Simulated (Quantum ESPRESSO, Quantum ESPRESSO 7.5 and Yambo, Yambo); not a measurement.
## A GW chain in Yambo: InSe (GaSe-type monolayer)

Wanted: ground state, empty states, screening and self-energy for InSe (GaSe-type monolayer).

Main program and level: Quantum ESPRESSO 7.5 and Yambo 5.3.0; PBE and many-body steps on it, plane waves.

**Experimental background.**

- Gap 2.84 ± 0.05 eV: optical, A exciton (c-v at Gamma) from PL; photoluminescence; 300 K; monolayer (exfoliated monolayer) (“Indirect to direct gap crossover in two-dimensional InSe revealed by ARPES”, 2019, arxiv:1901.06943).

Report form: the programs' logs are mostly left out.

## Step 1: The starting structure

The cell holds 4 atoms: 2 In and 2 Se. Cell: a = 4.086 Å, b = 4.086 Å, c = 19.000 Å, α = 90.0°, β = 90.0°, γ = 120.0°. Vacuum lies along c.

The structure was relaxed with PBE. The runs that relaxed it are not among those shown.

## Step 2: Ground state

This step: Quantum ESPRESSO 7.5; DFT, PBE, plane waves, norm-conserving pseudopotentials.

The ground-state density comes first.

File pw.in:

```
&control
  calculation = 'scf'
  prefix = 'x'
  outdir = 'o'
  pseudo_dir = 'pseudo'
/
&system
  ibrav = 0
  nat = 4
  ntyp = 2
  ecutwfc = 104.0
  nbnd = 51
  force_symmorphic = .true.
/
&electrons
  conv_thr = 1e-10
  electron_maxstep = 80
  mixing_beta = 0.5
/
ATOMIC_SPECIES
  In 114.82 In.upf
  Se 78.971 Se.upf
CELL_PARAMETERS angstrom
  4.0864135030 0.0000000002 0.0000000000
  -2.0432067517 3.5389379039 0.0000000000
  0.0000000000 0.0000000000 19.0000000000
ATOMIC_POSITIONS crystal
  In 0.3333333333 0.6666666667 0.5743515702
  In 0.3333333333 0.6666666667 0.4256484298
  Se 0.6666666667 0.3333333333 0.6414181202
  Se 0.6666666667 0.3333333333 0.3585818798
K_POINTS automatic
  9 9 1 0 0 0
```

Launch:

```bash
$ OMP_NUM_THREADS=1 mpirun -n 4 pw.x -nk 4 -in pw.in > pw.out
```

The job ended after 2 min (4 MPI ranks of Intel Xeon 6975P-C (Granite Rapids), shared host; peak memory 1.7 GiB).

This step gave:

```
total energy               : -29265.6003 eV
gap                        : 1.401 eV
k of the valence top       : 0, 0.1111, 0
k of the conduction bottom : 0, 0, 0
least direct gap           : 1.465 eV
```

The gap is indirect, with the least direct gap 0.06 eV higher.

## Step 3: Bands along the symmetry lines

Levels along a band path, at the cheap level, show where the edges lie and whether the meshes to come will hold them.

File pw.in:

```
&control
  calculation = 'bands'
  prefix = 'x'
  outdir = 'o'
  pseudo_dir = 'pseudo'
/
&system
  ibrav = 0
  nat = 4
  ntyp = 2
  ecutwfc = 104.0
  nbnd = 51
  force_symmorphic = .true.
/
&electrons
  conv_thr = 1e-9
  electron_maxstep = 80
  diago_full_acc = .true.
  diago_thr_init = 5e-6
/
ATOMIC_SPECIES
  In 114.82 In.upf
  Se 78.971 Se.upf
CELL_PARAMETERS angstrom
  4.0864135030 0.0000000002 0.0000000000
  -2.0432067517 3.5389379039 0.0000000000
  0.0000000000 0.0000000000 19.0000000000
ATOMIC_POSITIONS crystal
  In 0.3333333333 0.6666666667 0.5743515702
  In 0.3333333333 0.6666666667 0.4256484298
  Se 0.6666666667 0.3333333333 0.6414181202
  Se 0.6666666667 0.3333333333 0.3585818798
K_POINTS crystal
  25
  0.00000000 0.00000000 0.00000000 1
  0.06250000 0.00000000 0.00000000 1
  0.12500000 0.00000000 0.00000000 1
  0.18750000 0.00000000 0.00000000 1
  0.25000000 0.00000000 0.00000000 1
  0.31250000 0.00000000 0.00000000 1
  0.37500000 0.00000000 0.00000000 1
  0.43750000 0.00000000 0.00000000 1
  0.50000000 0.00000000 0.00000000 1
  0.47916667 0.04166667 0.00000000 1
  0.45833333 0.08333333 0.00000000 1
  0.43750000 0.12500000 0.00000000 1
  0.41666666 0.16666666 0.00000000 1
  0.39583333 0.20833333 0.00000000 1
  0.37500000 0.25000000 0.00000000 1
  0.35416666 0.29166666 0.00000000 1
  0.33333333 0.33333333 0.00000000 1
  0.29166666 0.29166666 0.00000000 1
  0.25000000 0.25000000 0.00000000 1
  0.20833333 0.20833333 0.00000000 1
  0.16666666 0.16666666 0.00000000 1
  0.12500000 0.12500000 0.00000000 1
  0.08333333 0.08333333 0.00000000 1
  0.04166667 0.04166667 0.00000000 1
  0.00000000 0.00000000 0.00000000 1
```

Elapsed: 61 s, on 4 MPI ranks; peak memory 1.3 GiB; 3.6 min of CPU time.

This step gave:

* gap: 1.393 eV
* k of the valence top: 0.0833, 0.0833, 0
* k of the conduction bottom: 0, 0, 0
* least direct gap: 1.465 eV

The gap is 1.393 eV, −0.008 eV from the run before at this level.

The electronic bands at the labelled points (eV, zero at the top of the highest filled band):

```
  point  band 42  band 43  band 44  band 45  band 46  band 47  band 48  band 49
      Γ    -0.60    -0.52    -0.52    -0.07     1.39     2.61     4.87     4.87
halfway    -1.72    -1.14    -1.01    -0.10     2.54     2.82     4.65     4.75
      M    -1.59    -1.54    -1.42    -0.92     2.16     2.27     4.16     4.45
halfway    -2.20    -1.89    -1.35    -0.93     2.66     2.66     4.27     4.79
      K    -2.74    -1.72    -1.28    -1.08     2.59     2.94     4.01     5.05
halfway    -1.65    -1.64    -1.44    -0.15     2.84     3.26     4.21     5.04
      Γ    -0.60    -0.52    -0.52    -0.07     1.39     2.61     4.87     4.87
```

## Step 4: Empty states on the mesh, 6×6×1 mesh, 100 bands

The sums over transitions need many empty states on a uniform mesh; this step solves for them.

File pw.in:

```
&control
  calculation = 'nscf'
  prefix = 'x'
  outdir = 'o'
  pseudo_dir = 'pseudo'
/
&system
  ibrav = 0
  nat = 4
  ntyp = 2
  ecutwfc = 104.0
  nbnd = 100
  force_symmorphic = .true.
/
&electrons
  conv_thr = 1e-9
  electron_maxstep = 80
  diago_full_acc = .true.
  diago_thr_init = 5e-6
/
ATOMIC_SPECIES
  In 114.82 In.upf
  Se 78.971 Se.upf
CELL_PARAMETERS angstrom
  4.0864135030 0.0000000002 0.0000000000
  -2.0432067517 3.5389379039 0.0000000000
  0.0000000000 0.0000000000 19.0000000000
ATOMIC_POSITIONS crystal
  In 0.3333333333 0.6666666667 0.5743515702
  In 0.3333333333 0.6666666667 0.4256484298
  Se 0.6666666667 0.3333333333 0.6414181202
  Se 0.6666666667 0.3333333333 0.3585818798
K_POINTS automatic
  6 6 1 0 0 0
```

Run time: 41 s. Hardware: 4 MPI ranks; peak memory 1.8 GiB.

This step gave:

- gap: 1.399 eV
- k of the valence top: 0, 0.1667, 0
- k of the conduction bottom: 0, 0, 0
- least direct gap: 1.465 eV
- k points computed: 7
- lowest point of the top converged band, above the valence top: 19.92 eV

On this mesh the gap is 1.399 eV.

## Step 5: Conversion and set-up

This step: Yambo 5.3.0; conversion and set-up on PBE, plane waves, norm-conserving pseudopotentials.

The states are converted to the many-body program's format and the q mesh is built.

Launch:

```bash
$ (cd o/x.save; p2y > p2y.log; mv SAVE ../..); yambo > setup.log
```

## Step 6: Screening and self-energy, 6×6×1 mesh, 100 bands, screening to 68 eV

G0W0 replaces the xc potential by the self-energy, built once from these orbitals. Only a window of levels is corrected, while the sums run over the empty bands that the input names.

This step: G0W0 on PBE, plane waves, norm-conserving pseudopotentials.

File gw1.in:

```
HF_and_locXC
gw0
dyson
ppa
em1d
rim_cut
rim_w
RandQpts= 3000000
RandGvec= 100 RL
CUTGeo= "slab z"
RandGvecW= 9 RL
EXXRLvcs= 104 Ry
VXCRLvcs= 416 Ry
Chimod= "HARTREE"
% BndsRnXp
 1 | 100 |
%
NGsBlkXp= 5 Ry
% LongDrXp
 1 | 1 | 0 |
%
% GbndRnge
 1 | 100 |
%
DysSolver= "n"
ExtendOut
PPAPntXp= 27.21138 eV
% QPkrange
 1 | 7 | 37 | 51 |
%
```

Launch:

```bash
$ OMP_NUM_THREADS=1 mpirun -n 4 yambo -F gw1.in -J gw1 -C gw1 > gw1.log
```

This step gave:

```
G0W0 gap on the mesh                         : 2.751 eV
starting gap on the mesh                     : 1.399 eV
k of the valence top                         : 0, 0.1667, 0
k of the conduction bottom                   : 0, 0, 0
least direct G0W0 gap on the computed points : 2.845 eV
Z at the valence top                         : 0.7718
Z at the conduction bottom                   : 0.7879
```

The gap on the mesh goes from 1.40 eV to 2.75 eV, a correction of +1.35 eV.

Limits: finite bands, cutoff and mesh; no spin-orbit coupling. v1 is the top filled band, c1 the lowest empty one. Levels before and after the correction, in eV, zero at the valence-band top of each column:

|  | conduction bottom | valence top |
| --- | --- | --- |
| Kohn-Sham | 1.40 | 0.00 |
| G0W0 | 2.75 | 0.00 |

```
                    level  energy (eV)
Kohn-Sham         Γ v3-v2       -0.518
Kohn-Sham            Γ v1       -0.065
Kohn-Sham            Γ c1        1.399
Kohn-Sham            Γ c2        2.615
Kohn-Sham            Γ c3        4.877
Kohn-Sham  (0 0.167 0) v3       -0.881
Kohn-Sham  (0 0.167 0) v2       -0.776
Kohn-Sham  (0 0.167 0) v1        0.000
Kohn-Sham  (0 0.167 0) c1        2.309
Kohn-Sham  (0 0.167 0) c2        3.320
Kohn-Sham  (0 0.167 0) c3        4.204
     G0W0         Γ v3-v2       -0.358
     G0W0            Γ v1       -0.093
     G0W0            Γ c1        2.751
     G0W0            Γ c2        3.938
     G0W0            Γ c3        6.418
     G0W0  (0 0.167 0) v3       -0.791
     G0W0  (0 0.167 0) v2       -0.665
     G0W0  (0 0.167 0) v1        0.000
     G0W0  (0 0.167 0) c1        3.884
     G0W0  (0 0.167 0) c2        4.658
     G0W0  (0 0.167 0) c3        5.644
```

## Step 7: Where the time went

Times are wall times on the hardware named with each run, good to a factor of about two.

```
                          step    time  memory (GiB)
                  ground state   2 min           1.7
bands along the symmetry lines    61 s           1.3
      empty states on the mesh    41 s           1.8
```

## Step 8: Results

```json
{
 "PBE gap": "1.39 eV, indirect",
 "G0W0 gap on the mesh": "2.75 eV",
 "GW settings": "6×6×1 mesh, 100 bands, screening to 68 eV, Godby-Needs plasmon pole",
 "known limits": "not at the basis limit; no spin-orbit coupling"
}
```

G0W0 moves the gap on the mesh from 1.40 eV to 2.75 eV (+1.35 eV), with Z of 0.77 and 0.79 at the edges. The dearest step here is «screening and self-energy». Against experiment, by G0W0@PBE: the direct gap of 2.84 eV lies +0.005 eV from the measured 2.84 ± 0.05 eV (exciton, 300 K, 2019). An exciton line or allowed optical edge lies below the quasiparticle gap by the binding energy; a forbidden edge can push the onset above it. The computed sheet is free-standing; a substrate or cover screens it further and lowers both gap and binding, while the exciton line moves little. The calculation has static nuclei and no excitons; a measured gap holds zero-point and thermal motion, which mostly lowers it. Bands and cutoff are finite, so the gap is not at the basis limit. The miss can reach some tenths of an eV and take either sign; the mesh is an error of its own. The many-body steps are scalar-relativistic: spin-orbit coupling is not in them.

[Paths, hosts, dates, memory and timing lines, banners, echoed tables and standing remarks are left out of the program output.]

[Logs are printed without paths, hosts, clocks, repeated set-up lines and the standing remarks that a program may print on its own settings, such as how far it seeks lower states.]

[Runs of the session that timed out or met a known fault of the program may be left out.]

[Hosts, paths, dates, database ids (printed as entryN), source tags and the programs' standing remarks are cut or masked in the printed files.]
